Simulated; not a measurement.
# H_N in Al3GaN4 (Pm), charge +1, part 2 of 2

One charge state (+1) of a hydrogen on a lattice site in Al3GaN4 (Pm), run in a cell of 96 host atoms with 1 N taken out and 1 H put in.

Plane-wave PAW DFT, PBEsol; relaxation and single points of a defect supercell at fixed charge in a uniform background.

So far: Starting point; Relaxing the atoms, PBEsol.

**2. Relaxing the atoms, PBEsol (continued)**

Level of this step: plane-wave PAW DFT, PBEsol; relaxation of all atoms of a defect supercell at fixed charge in a uniform background.

The steps of the relaxation:

```
step  energy less that of the first step (eV)  largest force component (eV/Å)
   1                                   0.0000                          2.0565
   2                                  -2.1556                          1.1531
   3                                  -3.0162                          0.3992
   4                                  -3.1836                          0.4038
   5                                  -3.2540                          0.2462
   6                                  -3.2819                          0.1350
   7                                  -3.2950                          0.0940
   8                                  -3.3014                          0.0852
   9                                  -3.3055                          0.0376
  10                                  -3.3064                          0.0362
  11                                  -3.3066                          0.0236
  12                                  -3.3067                          0.0041
```

The atoms that moved most (Å, from the sites as typed, ahead of the random displacement, the mean shift of all atoms taken out):

```
atom      dx      dy      dz  length
 H78  -0.317   0.002   0.639   0.714
Al91  -0.084   0.109   0.130   0.189
Al75  -0.083  -0.107   0.128   0.186
Al73   0.122  -0.001  -0.105   0.161
Al66   0.059  -0.001  -0.138   0.150
 N71   0.062   0.000  -0.089   0.109
 N23   0.070   0.000   0.023   0.074
Al18   0.052   0.000  -0.041   0.066
```

The largest force component ends at 0.0041 eV/Å, within the tolerance of 0.02 eV/Å. The energy fell by 3.31 eV, counted from the randomly displaced start.

Neighbours of H78 at the end:

```
atom  distance (Å)
Al91         1.756
Al75         1.758
Al73         2.459
Al66         2.589
 N93         2.656
 N77         2.657
 N48         2.742
 N32         2.744
```

**3. Single point**

Defect states can disperse in a cell of this size, so the energy is taken again at a 2×2×2 shifted mesh, on the relaxed structure. This run also reports how far each state near the gap is spread, and the spin density at the nuclei.

The sampling is now a 2×2×2 shifted mesh.

qp1_M1.point/input.yaml reads:

```yaml
crystal:
  checkpoint: "../qp1_M1.relax.run"
  host: checkpoint
total_charge: 1
basis:
  ecutwfc: 420
  xc_grid: 2
hamiltonian:
  xc: pbesol
kpoints:
  mp_grid: { grid: [2, 2, 2], shift: [0.5, 0.5, 0.5] }
magnetization:
  spin_polarized: true
  initial_magnetization: 1
  spin_locking: { lock_magnetization: hard }
scf:
  occupations: { method: fermi_dirac, width: 0.01 }
  max_iter: 80
output:
  forces: true
  eigenvalues: true
  charged_corrections:
    epsilon: [4.99, 4.79, 4.8]
    static_epsilon: [9.98, 8.63, 8.67]
    defect_position: [0.561228, 0.5, 0.583578]
  eigenstates: { localisation: true }
  populations: true
  efg: {}
checkpoint:
  read: "../qp1_M1.relax.run"
  write: "../qp1_M1.point.run"
  compress: false
  write_wavefunctions: false
  write_every: 100000
```

Launch:

```sh
> dft run input.yaml --threads 8 --pin off --max-ram 14131MiB --backend cpu --events-out ev --progress --plain --runs-dir out
```

Numbers of over 12 decimals in the logs are rounded to 6 here.

What it wrote:

```text
[...]
crystal.checkpoint: the structure is that of <dir>, a `relax` run, at its step 12: its result, under pbesol at a charge of 1 e; 96 atoms read, 0 with a starting moment; crystal.structure_sha256 for this input is
[...]
Crystal: 96 atoms, lattice volume = 1026.364 Å³
Basis set: ecut = 420 eV, 20007 PW (Γ), exchange–correlation on 144×128×150 points (8 copies of the dense FFT grid, shifted against one another)
Bands: 346, of which v1, the nominal top of the filled ones, is band 250 counted from 1 (249 counted from 0)
Symmetry: 1 space group operations
[...]
k-points: 4 of 8 (time reversal used)
[...]
Starting moments: Σ|m| = 1 μB on 96 of 96 sites; this step starts from the density that it was given
[...]
iter 1 solved again at ethr=4.75e-8 eV; its pass at ethr=3.10e-3 eV (dr2=2.37e-4 eV) is discarded
[...]
SCF iter   6: F=-81729.448226 eV  HF=-81729.448226 eV  |F-HF|=7.42e-10  |Δ(HF+E_count)|=   4.63e-9  Δρ=2.19e-7 (↑2.19e-7 ↓2.14e-7)  dr2=1.32e-9  dr2_m=1.22e-10  M=1.000 μB ∫|m|=1.040 μB  ethr=3.49e-12  ⟨swp⟩=3.0  Hψ=6663  notcnv=0
SCF 1 converged in 6 iterations: F = -81729.448226 eV  dr2 = 1.32e-9
[...]
SCF converged after 6 iterations
Stability checked in part: among states of this total moment the steps that led to this state did not find it unstable. No probe was made; neither looks for a lower state of another moment (fixed_total_moment; see scf.lower_state_search)
Magnetization: 1.0000 μB (250.0000 up, 249.0000 down)
Absolute magnetization: 1.0445 μB (∫|ρ↑−ρ↓|, with the PAW one-centre terms)
[...]
Per-site moments (μB) at R_I (Å): [(-1.516653211386767e-6, 0.776825), (3.9976624929499626e-5, 0.780393), (2.0745359449694704e-6, 0.782366), [... 93 left out ...]
Free energy (F): -81729.448226 eV
[...]
Internal energy: -81729.448226 eV  (E = F + TS)
E sigma→0 (E₀):  -81729.448226 eV
Fermi energy:    10.228419 (↑ 10.517523, ↓ 9.085383) eV
[...]
--- Forces (eV/Å), atoms counted from 1 ---
  atom   1  Al    -0.00021135     0.00252350     0.00032237
  atom   2  Al    -0.00070495    -0.00113109     0.00150357
  [... 20 atoms left out ...]
  atom  23  N      0.00334376    -0.00880843    -0.00304367
  [... 38 atoms left out ...]
  atom  62  N     -0.00857786    -0.00047334    -0.01995726
  [... 3 atoms left out ...]
  atom  66  Al    -0.00584413     0.00354314     0.00028364
  [... 6 atoms left out ...]
  atom  73  Al     0.00133791     0.00198269     0.00639613
  [... 1 atom left out ...]
  atom  75  Al    -0.00207114    -0.00180376     0.00598124
  [... 2 atoms left out ...]
  atom  78  H      0.00215045    -0.00223622    -0.00497700
  [... 1 atom left out ...]
  atom  80  N      0.00449054     0.00294122    -0.00126902
  [... 10 atoms left out ...]
  atom  91  Al     0.00334038     0.00552297    -0.00472001
  [... 2 atoms left out ...]
  atom  94  N      0.01027584    -0.00026481     0.01724066
  [... 1 atom left out ...]
  atom  96  N     -0.00233938    -0.00017603     0.00019046
  max |Σ_I F_I| component: 8.56e-5 eV/Å
--- PAW observables at the nuclei: V_zz in 10²¹ V/m², potentials from the cell's mean, atoms counted from 1 ---
  [... 44 lines on atoms farther from the defect left out ...]
  atom  23  N  V_zz =    -2.116874   η = 0.2292   by run symmetry: allowed
            electrostatic potential = -516.186651 V   contact ρ = 1403.529426 e/Å³   contact ρ_s (e/Å³): all electrons +0.097779, valence +0.104435
  [... 76 lines on atoms farther from the defect left out ...]
  atom  62  N  V_zz =    +0.948055   η = 0.8605   by run symmetry: allowed
[...]
atom  66  Al V_zz =    +4.365703   η = 0.4283   by run symmetry: allowed
[...]
atom  73  Al V_zz =    +5.444114   η = 0.2100   by run symmetry: allowed
[...]
atom  75  Al V_zz =    +5.173013   η = 0.1853   by run symmetry: allowed
[...]
atom  78  H  V_zz =    +1.166661   η = 0.1218   by run symmetry: allowed
[...]
atom  80  N  V_zz =    -1.522068   η = 0.9391   by run symmetry: allowed
[...]
atom  91  Al V_zz =    +5.156169   η = 0.1899   by run symmetry: allowed
[...]
atom  94  N  V_zz =    +0.947112   η = 0.8716   by run symmetry: allowed
[...]
atom  96  N  V_zz =    -1.523858   η = 0.9368   by run symmetry: allowed
[...]
F Makov-Payne    = n/a  (the rows are of the electrons' constant alone; dft place-levels tells what screens the charge)
[...]
--- Band table (eV; the first three rows and the last of 8) ---
[...]
[... further k-points left out ...]
--- Löwdin populations: 96 sites ---
  site symbol       q [e]    m [muB]
     0     Al      1.9082     0.0001
     1     Al      1.9041     0.0003
  [... 20 atoms left out ...]
    22      N      5.8505     0.0065
  [... 38 atoms left out ...]
    61      N      5.9891     0.0047
  [... 3 atoms left out ...]
    65     Al      2.0910     0.3150
  [... 6 atoms left out ...]
    72     Al      2.0523     0.2472
  [... 1 atom left out ...]
    74     Al      1.9686     0.0301
  [... 2 atoms left out ...]
    77      H      1.1888     0.0523
  [... 1 atom left out ...]
    79      N      5.9229     0.0092
  [... 10 atoms left out ...]
    90     Al      1.9687     0.0303
  [... 2 atoms left out ...]
    93      N      5.9890     0.0043
  [... 1 atom left out ...]
    95      N      5.9227     0.0090
  spilling = 0.005478 (of n_electrons = 499.000000)
```

Run time: 2.7 min. Hardware: 8 threads of Arm Neoverse V1, shared host; peak memory 11 GiB.

The column dr2 measures how far the density is from self-consistency, as an energy; F and HF (Harris–Foulkes) agree once it is small.

Under PBEsol at a 2×2×2 shifted mesh the largest force component on this structure is 0.02 eV/Å.

From eigenstates.tsv, first k-point; energies on the run's zero. The participation number counts the atoms that a state is spread over, of 96; bands count from 0.

```
spin  band  energy (eV)  occupation  participation  largest share on  share
down   243        7.188        1.00           48.6               N95   0.04
down   244        7.234        1.00           45.3               N31   0.05
down   245        7.265        1.00           47.3               N39   0.05
down   246        7.270        1.00           49.5               N87   0.05
down   247        7.446        1.00           56.6                N8   0.03
down   248        7.460        1.00           51.4                N7   0.03
down   249       10.704        0.00            9.2              Al66   0.19
down   250       11.463        0.00           13.8               H78   0.17
down   251       11.618        0.00           23.1               H78   0.14
down   252       12.135        0.00           64.8               H78   0.05
down   253       12.393        0.00           86.6              Al90   0.02
  up   244        7.229        1.00           45.0               N31   0.05
  up   245        7.260        1.00           47.5               N39   0.05
  up   246        7.264        1.00           48.9               N87   0.05
  up   247        7.439        1.00           55.9                N8   0.03
  up   248        7.455        1.00           51.2                N7   0.03
  up   249        9.767        1.00            8.4              Al66   0.21
  up   250       11.270        0.00           13.2               H78   0.18
  up   251       11.414        0.00           16.9               H78   0.15
  up   252       12.074        0.00           76.7               H78   0.03
  up   253       12.379        0.00           86.9              Al90   0.02
  up   254       12.645        0.00           87.8              Ga12   0.02
```

Under PBEsol at the first k-point of a 2×2×2 shifted mesh, the highest filled state is spin up, spread over 8 of 96 atoms, and the lowest empty one, 0.94 eV above it, is spin down, spread over 9 of 96 atoms.

Valence electrons by atom (Löwdin), nearest atoms first, with the excess over far atoms of the same element, which can also hold differences between inequivalent host sites (the log counts sites from 0):

```
atom  distance from the centre (Å)  electrons  excess
 H78                          0.71      1.189       -
Al66                          2.02      2.091   0.183
Al73                          2.03      2.052   0.144
Al75                          2.08      1.969   0.061
Al91                          2.08      1.969   0.061
 N23                          3.00      5.851  -0.090
 N96                          3.05      5.923  -0.018
 N80                          3.05      5.923  -0.017
```

The largest moments in the atoms' spheres: H78 0.06, N71 0.05, Al66 0.03, N69 0.03, N85 0.03, Al73 0.02 μB.

Contact couplings A = (2/3) μ0 ge μB gN μN ρs / (2S h), for each element's most abundant magnetic isotope:

```
atom  isotope  distance from the centre (Å)  contact spin density (e/Å³)  A (MHz)
Al66     27Al                          2.02                         1.68    289.6
Al73     27Al                          2.03                         1.04    180.5
 H78       1H                          0.71                        0.201    133.1
Al18     27Al                          4.85                        0.125     21.7
 N71      14N                          3.20                        0.410     19.6
Al91     27Al                          2.08                        0.106     18.3
Al75     27Al                          2.08                       0.0967     16.7
Al67     27Al                          4.87                       0.0947     16.4
Al83     27Al                          4.87                       0.0935     16.2
 N69      14N                          3.19                        0.259     12.4
```

From the caveats of place-levels on the PBEsol run of this state at a 2×2×2 shifted mesh, each cut to its opening words:

- charge +1 (1 μB): its displacements don't fall off away from the defect: farther atoms stand 0.015 Å off the host's places

**4. Results**

| Item | Value |
| --- | --- |
| charge | +1 |
| total moment | 1.00 μB, locked in the input |
| energy gained in the first finished relaxation of this state as set up | 3.31 eV, from the randomly displaced start |
| largest displacement from the ideal sites | 0.71 Å |
| neighbours of H78 | Al 1.76, Al 1.76, Al 2.46, Al 2.59, N 2.66, N 2.66 Å |
| move of H78 off its site | 0.71 Å |
| highest filled state at the first k-point | spin up, spread over 8 of 96 atoms |
| lowest empty state at the first k-point | 0.94 eV above it, spin down, spread over 9 of 96 atoms |
| largest contact hyperfine coupling | 290 MHz (27Al, Al66) |

**Reading.** At charge +1 the cell relaxes by 3.31 eV from its start (a figure that depends in part on that start) in its first finished relaxation; after the last one (PBEsol) atoms stand up to 0.71 Å from the ideal sites; at the first k-point the highest filled state is spread over 8 of 96 atoms and the lowest empty one lies 0.94 eV above it. place-levels (PBEsol) holds charge +1 at 1 μB, and puts (+2/+1) at 2.41 eV (no change of the lowest state) and (+1/0) at 2.06 eV (no change of the lowest state) above the valence top, with a gap of 3.48 eV. The energy fell by 3.307 eV from the randomly displaced start; against the sites as typed, H78 ends farthest off, by 0.71 Å, once the mean shift is taken out. H78 ends 0.71 Å from where it was put, so the defect's name tells the start alone. Against a neutral run at the same places, place-levels reads the difference in charge as narrow (1.57 Å where it is widest against the cell, wide from 1.88 Å); the carrier so read can be that of either run. Keep in mind: PBEsol makes the gap too small and tends to spread out bound carriers.

[Logs are printed without paths, hosts, clocks, repeated set-up lines and the standing remarks that a program may print on its own settings, such as how far it seeks lower states.]

[Hosts, paths, dates, database ids (printed as entryN), source tags and the programs' standing remarks are cut or masked in the printed files.]

[A defect's name tells the site on which it was built; relaxed atoms can leave that site.]

[For some hosts the program warned that the k-mesh of the response run may be too coarse for force constants and the static dielectric constant; such warnings are not shown here.]
